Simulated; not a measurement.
# Where N_O puts its levels in the gap of Ba3V2O8 (R-3m)

Charge states of N_O in Ba3V2O8 (R-3m), set against the band edges. Model: a cell of 52 host atoms with 1 O taken out and 1 N put in.

Program: an electronic-structure code. Level of theory: place-levels on PBEsol runs: charge-transition levels and formation energies with image-charge correction and potential alignment at the atomic sites. Results are calculated unless marked as measured.

Report form: the programs' logs are mostly left out.

### 1. The structure

The cell holds 52 atoms: 12 Ba, 8 V, 31 O and 1 N. Cell: a = 11.473 Å, b = 11.473 Å, c = 7.792 Å, α = 68.4°, β = 68.4°, γ = 60.0°. It derives from Ba3V2O8 (space group R-3m). Nearest the centre at fractional (0.380, 0.636, 0.696): N22 at 0.00 Å, V17 at 1.72 Å, Ba42 at 2.73 Å, Ba41 at 2.78 Å, O19 at 2.79 Å, O23 at 2.80 Å, O21 at 2.80 Å, Ba1 at 2.93 Å.

Known beforehand: the electronic dielectric constant, (4.01, 4.01, 4.07), and the static one, (36.75, 36.75, 11.05), computed on the host (DFPT, PBEsol).

The cell's shortest repeat is 7.8 Å.

### 2. What was run first

A transition level is the Fermi level at which two charge states cost the same, so each charge needs its own total energy, at its own relaxed structure.

The atoms start from small random displacements. Forces are taken at the zone centre alone. The cell holds 1 electron more than the neutral one, with a uniform background that keeps it neutral on the whole.

One state's input; the others differ in charge, spin, start and seed, and in occupations where the table says so.

File qm1.relax/input.yaml:

```yaml
crystal:
  lattice:
    - [-5.73636774, 9.93568037, 0.0]
    - [-11.47273548, 0.0, 0.0]
    - [-2.86818387, 1.65594673, 7.05283613]
  atoms:
    - { symbol: Ba, position: [0.39751789, 0.39751789, 0.61489268] }
    - { symbol: Ba, position: [0.10248211, 0.10248211, 0.38510732] }
    - { symbol: Ba, position: [0.0, 0.0, 0.0] }
    - { symbol: V, position: [0.20357983, 0.20357983, 0.77852102] }
    - { symbol: V, position: [0.29642017, 0.29642017, 0.22147898] }
    - { symbol: O, position: [0.16346108, 0.16346108, 0.01923353] }
    - { symbol: O, position: [0.33653892, 0.33653892, 0.98076647] }
    - { symbol: O, position: [0.13603319, 0.37974176, 0.6963837] }
    - { symbol: O, position: [0.37974176, 0.13603319, 0.6963837] }
    - { symbol: O, position: [0.13603319, 0.13603319, 0.6963837] }
    - { symbol: O, position: [0.36396681, 0.12025824, 0.3036163] }
    - { symbol: O, position: [0.36396681, 0.36396681, 0.3036163] }
    - { symbol: O, position: [0.12025824, 0.36396681, 0.3036163] }
    - { symbol: Ba, position: [0.39751789, 0.89751789, 0.61489268] }
    - { symbol: Ba, position: [0.10248211, 0.60248211, 0.38510732] }
    - { symbol: Ba, position: [0.0, 0.5, 0.0] }
    - { symbol: V, position: [0.20357983, 0.70357983, 0.77852102] }
    - { symbol: V, position: [0.29642017, 0.79642017, 0.22147898] }
    - { symbol: O, position: [0.16346108, 0.66346108, 0.01923353] }
    - { symbol: O, position: [0.33653892, 0.83653892, 0.98076647] }
    - { symbol: O, position: [0.13603319, 0.87974176, 0.6963837] }
    - { symbol: "N", position: [0.37974176, 0.63603319, 0.6963837] }
    - { symbol: O, position: [0.13603319, 0.63603319, 0.6963837] }
    - { symbol: O, position: [0.36396681, 0.62025824, 0.3036163] }
    - { symbol: O, position: [0.36396681, 0.86396681, 0.3036163] }
    - { symbol: O, position: [0.12025824, 0.86396681, 0.3036163] }
    - { symbol: Ba, position: [0.89751789, 0.39751789, 0.61489268] }
    - { symbol: Ba, position: [0.60248211, 0.10248211, 0.38510732] }
    - { symbol: Ba, position: [0.5, 0.0, 0.0] }
    - { symbol: V, position: [0.70357983, 0.20357983, 0.77852102] }
    - { symbol: V, position: [0.79642017, 0.29642017, 0.22147898] }
    - { symbol: O, position: [0.66346108, 0.16346108, 0.01923353] }
    - { symbol: O, position: [0.83653892, 0.33653892, 0.98076647] }
    - { symbol: O, position: [0.63603319, 0.37974176, 0.6963837] }
    - { symbol: O, position: [0.87974176, 0.13603319, 0.6963837] }
    - { symbol: O, position: [0.63603319, 0.13603319, 0.6963837] }
    - { symbol: O, position: [0.86396681, 0.12025824, 0.3036163] }
    - { symbol: O, position: [0.86396681, 0.36396681, 0.3036163] }
    - { symbol: O, position: [0.62025824, 0.36396681, 0.3036163] }
    - { symbol: Ba, position: [0.89751789, 0.89751789, 0.61489268] }
    - { symbol: Ba, position: [0.60248211, 0.60248211, 0.38510732] }
    - { symbol: Ba, position: [0.5, 0.5, 0.0] }
    - { symbol: V, position: [0.70357983, 0.70357983, 0.77852102] }
    - { symbol: V, position: [0.79642017, 0.79642017, 0.22147898] }
    - { symbol: O, position: [0.66346108, 0.66346108, 0.01923353] }
    - { symbol: O, position: [0.83653892, 0.83653892, 0.98076647] }
    - { symbol: O, position: [0.63603319, 0.87974176, 0.6963837] }
    - { symbol: O, position: [0.87974176, 0.63603319, 0.6963837] }
    - { symbol: O, position: [0.63603319, 0.63603319, 0.6963837] }
    - { symbol: O, position: [0.86396681, 0.62025824, 0.3036163] }
    - { symbol: O, position: [0.86396681, 0.86396681, 0.3036163] }
    - { symbol: O, position: [0.62025824, 0.86396681, 0.3036163] }
  host:
    repeats: [2, 2, 1]
    atoms:
      - { symbol: Ba, position: [0.79503577, 0.79503577, 0.61489268] }
      - { symbol: Ba, position: [0.20496423, 0.20496423, 0.38510732] }
      # ... 11 more atoms of the perfect host
total_charge: -1
basis:
  ecutwfc: 420
  xc_grid: 2
hamiltonian:
  xc: pbesol
kpoints:
  mp_grid: { grid: [1, 1, 1] }
scf:
  occupations: { method: fixed }
  max_iter: 100
output:
  forces: true
  charged_corrections:
    epsilon: [4.01, 4.01, 4.07]
    static_epsilon: [36.75, 36.75, 11.05]
    defect_position: [0.378549, 0.636607, 0.696472]
relax:
  f_tol: 0.03
  max_steps: 80
  random_displacement: { seed: 309 }
checkpoint:
  write: "../qm1.relax.run"
  compress: false
  write_wavefunctions: true
  write_every: 100000
```

Started as:

```console
> dft run input.yaml --threads 4 --pin off --max-ram 6594MiB --backend cpu --events-out ev --progress --plain --runs-dir out
```

The relaxed structure is kept and the sampling changed to a 2×2×2 shifted mesh.

The run of this state that the levels use, under PBEsol:

File qm1.point/input.yaml:

```yaml
crystal:
  checkpoint: "../qm1.relax.run"
  host: checkpoint
total_charge: -1
basis:
  ecutwfc: 420
  xc_grid: 2
hamiltonian:
  xc: pbesol
kpoints:
  mp_grid: { grid: [2, 2, 2], shift: [0.5, 0.5, 0.5] }
scf:
  occupations: { method: fermi_dirac, width: 0.01 }
  max_iter: 100
output:
  forces: true
  eigenvalues: true
  charged_corrections:
    epsilon: [4.01, 4.01, 4.07]
    static_epsilon: [36.75, 36.75, 11.05]
    defect_position: [0.378549, 0.636607, 0.696472]
  eigenstates: { localisation: true }
  populations: true
  band_densities: [{ bands: [v1, v1] }, { bands: [c1, c1] }]
  write_density: true
  write_potential: true
  volumetric_format: npy
  elf: true
checkpoint:
  read: "../qm1.relax.run"
  write: "../qm1.point.run"
  compress: false
  write_wavefunctions: false
  write_every: 100000
```

Relaxations under PBEsol at the zone centre alone; times on 4 threads of Arm Neoverse V1, shared host:

```tsv
charge	moment (μB)	occupations	outcome	steps	largest displacement against the far atoms (Å)	time
−1	0	fixed	converged	9	0.18	49 s
0	1	fixed	converged	8	0.10	1.9 min
```

Single points under PBEsol at a 2×2×2 shifted mesh; times on 4 threads of Arm Neoverse V1, shared host:

```tsv
charge	moment (μB)	occupations	outcome	time
−1	0	fermi-dirac	converged	66 s
0	1	fermi-dirac	converged	3.1 min
```

Distances (Å) from N22 to the nearest atoms after relaxation with PBEsol:

```tsv
charge	moment (μB)	1.	2.	3.	4.	5.	6.
−1	0	V 1.69	Ba 2.68	Ba 2.75	O 2.79	O 2.80	O 2.80
0	1	V 1.77	Ba 2.79	O 2.80	O 2.82	O 2.83	Ba 2.84
```

### 3. place-levels, PBEsol

A charged cell interacts with its images and the background, and its potential has another zero than the host's. place-levels removes the first by a point-charge model, screened by the static dielectric constant since the ions have relaxed around the charge, and the second by comparing potentials at atoms far from the defect.

The host is a run of the defect-free crystal in the same cutoffs, grids and k-points, so that basis and sampling errors cancel in part in the differences. The host is run in a cell of 13 atoms on a matching mesh. Its band edges are searched through the zone by a band path, so the gap is smaller than, or equal to, that on the mesh. Chemical potentials are energies per atom of O (O2 molecule) and N (N2 molecule), run with the same functional and cutoff.

File levels.point.yaml:

```yaml
host:
  run: host.point.run
states: [qm1.point.run, q0_M1.point.run]
geometry_from:
  qm1.point.run: qm1.relax.run
  q0_M1.point.run: q0_M1.relax.run
  host.point.run: host.relax.run
chemical_potentials:
  O:
    energy: -558.282649
    dataset: "<sha256 of the dataset>"
  "N":
    energy: -378.471758
    dataset: "<sha256 of the dataset>"
```

Started as:

```console
> dft place-levels levels.point.yaml -- --threads 4 --pin off --max-ram 6594MiB
```

Wall time 0.15 s (4 threads of Arm Neoverse V1, shared host).

Levels between the charges placed, in eV above the valence top:

```tsv
	gap (eV)	(0/−1)
PBEsol	3.75	1.19
```

Corrections by state:

```tsv
charge	moment (μB)	image terms and alignment (eV)	band filling (eV)	ε used	over the lowest of its charge, as the program ranks them, band filling apart (eV)
0	1.0	0.000	-	-	0.000
−1	0.0	0.114	-	principal values (11.05, 36.75, 36.75)	0.000
```

From the program's caveats on the states, each cut to its opening words:

- charge 0 (1 μB): its displacements don't fall off away from the defect: farther atoms stand 0.016 Å off the host's places
- charge −1: how wide its charge is, is not read beside other atoms or cores, and a band state would take no correction
- charge −1: its displacements don't fall off away from the defect: farther atoms stand 0.029 Å off the host's places

Chemical potentials of the elements' reference phases, run alike. Formation energy by charge state (elemental references; gap 3.75 eV):

```tsv
charge	at valence top (eV)	at conduction bottom (eV)	correction included (eV)
0	5.30	5.30	0.00
−1	6.49	2.74	0.11
```

| Fermi level (eV) | lowest formation energy (eV) |
| --- | --- |
| 0.00 | 5.30 |
| 0.34 | 5.30 |
| 0.68 | 5.30 |
| 1.02 | 5.30 |
| 1.36 | 5.13 |
| 1.70 | 4.79 |
| 2.05 | 4.44 |
| 2.39 | 4.10 |
| 2.73 | 3.76 |
| 3.07 | 3.42 |
| 3.41 | 3.08 |
| 3.75 | 2.74 |

Transition levels lie at 1.19 eV (0/−1) above the valence top.

### 4. The same at the relaxations' own k-points

The relaxations' own energies give the levels at their sampling, for comparison.

levels.relax_mesh.yaml is levels.point.yaml with these lines changed:

```diff
-  run: host.point.run
-states: [qm1.point.run, q0_M1.point.run]
-geometry_from:
-  qm1.point.run: qm1.relax.run
-  q0_M1.point.run: q0_M1.relax.run
-  host.point.run: host.relax.run
+  run: host.relax.run
+states: [qm1.relax.run, q0_M1.relax.run]
```

Started as:

```console
> dft place-levels levels.relax_mesh.yaml -- --threads 4 --pin off --max-ram 6594MiB
```

Elapsed: 0.08 s, on 4 threads of Arm Neoverse V1, shared host.

Levels between neighbouring charges, in eV above the valence top:

```tsv
	gap (eV)	(0/−1)
the zone centre alone	3.76	1.19
a 2×2×2 shifted mesh	3.75	1.19
```

Going from the zone centre alone to a 2×2×2 shifted mesh moves the levels that carry no band-filling term by up to 0.00 eV and formation energies against the elements by up to 0.02 eV.

### 5. Another choice

The levels are placed again with one choice changed, to see how much they rest on it.

levels.try1.yaml is levels.point.yaml with these lines changed:

```diff
+epsilon: [4.01, 4.01, 4.07]
+static_epsilon: [4.01, 4.01, 4.07]
```

Started as:

```console
> dft place-levels levels.try1.yaml -- --threads 4 --pin off --max-ram 6594MiB
```

Wall time 0.15 s (4 threads of Arm Neoverse V1, shared host).

The change: the electronic dielectric constant for relaxed ions.

Levels in eV above the valence top; the changed ones are not the defect's:

```tsv
	gap (eV)	(0/−1)
changed	3.75	1.46
as set up	3.75	1.19
```

The largest shift is 0.27 eV.

### 6. What came out

* gap of the host: 3.75 eV (PBEsol)
* level (0/minus 1): 1.19 eV above the valence top
* lowest of the charges placed, just above the valence top (0.02 eV): 0
* lowest of the charges placed, just below the conduction bottom (0.02 eV): −1
* lowest formation energy at mid-gap of the charges run, elemental references: 4.62 eV

In words: Of the charges placed (−1 and 0), the lowest changes at 1.19 eV (0/−1) above the valence top, in a gap of 3.75 eV. Charges above 0 and below −1 were not placed, so these runs say nothing of levels that involve them. States placed: 0 at 1 μB; −1 at 0 μB. Other spin states or structures, where not listed, weren't placed. N is taken at its element; compounds, which aren't counted here, bound the chemical potentials and would shift these formation energies. Going from the zone centre alone to a 2×2×2 shifted mesh moves the levels that carry no band-filling term by up to 0.00 eV and formation energies against the elements by up to 0.02 eV. Limits: the images are only 7.8 Å apart; PBEsol makes the gap too small and tends to spread out bound carriers; where a gas molecule sets a chemical potential or the host's formation energy, its binding is uncorrected; spin–orbit coupling, which can matter with heavy atoms, is left out; force components of up to 0.12 eV/Å remain in a run at the final settings.

[Logs are printed without paths, hosts, clocks, repeated set-up lines and the standing remarks that a program may print on its own settings, such as how far it seeks lower states.]

[Hosts, paths, dates, database ids (printed as entryN), source tags and the programs' standing remarks are cut or masked in the printed files.]

[Where a table of states has a column of steps, it counts the stored structures, which are thinned; the runs took as many ionic steps or more.]

[A defect's name tells the site on which it was built; relaxed atoms can leave that site.]

[For some hosts the program warned that the k-mesh of the response run may be too coarse for force constants and the static dielectric constant; such warnings are not shown here.]
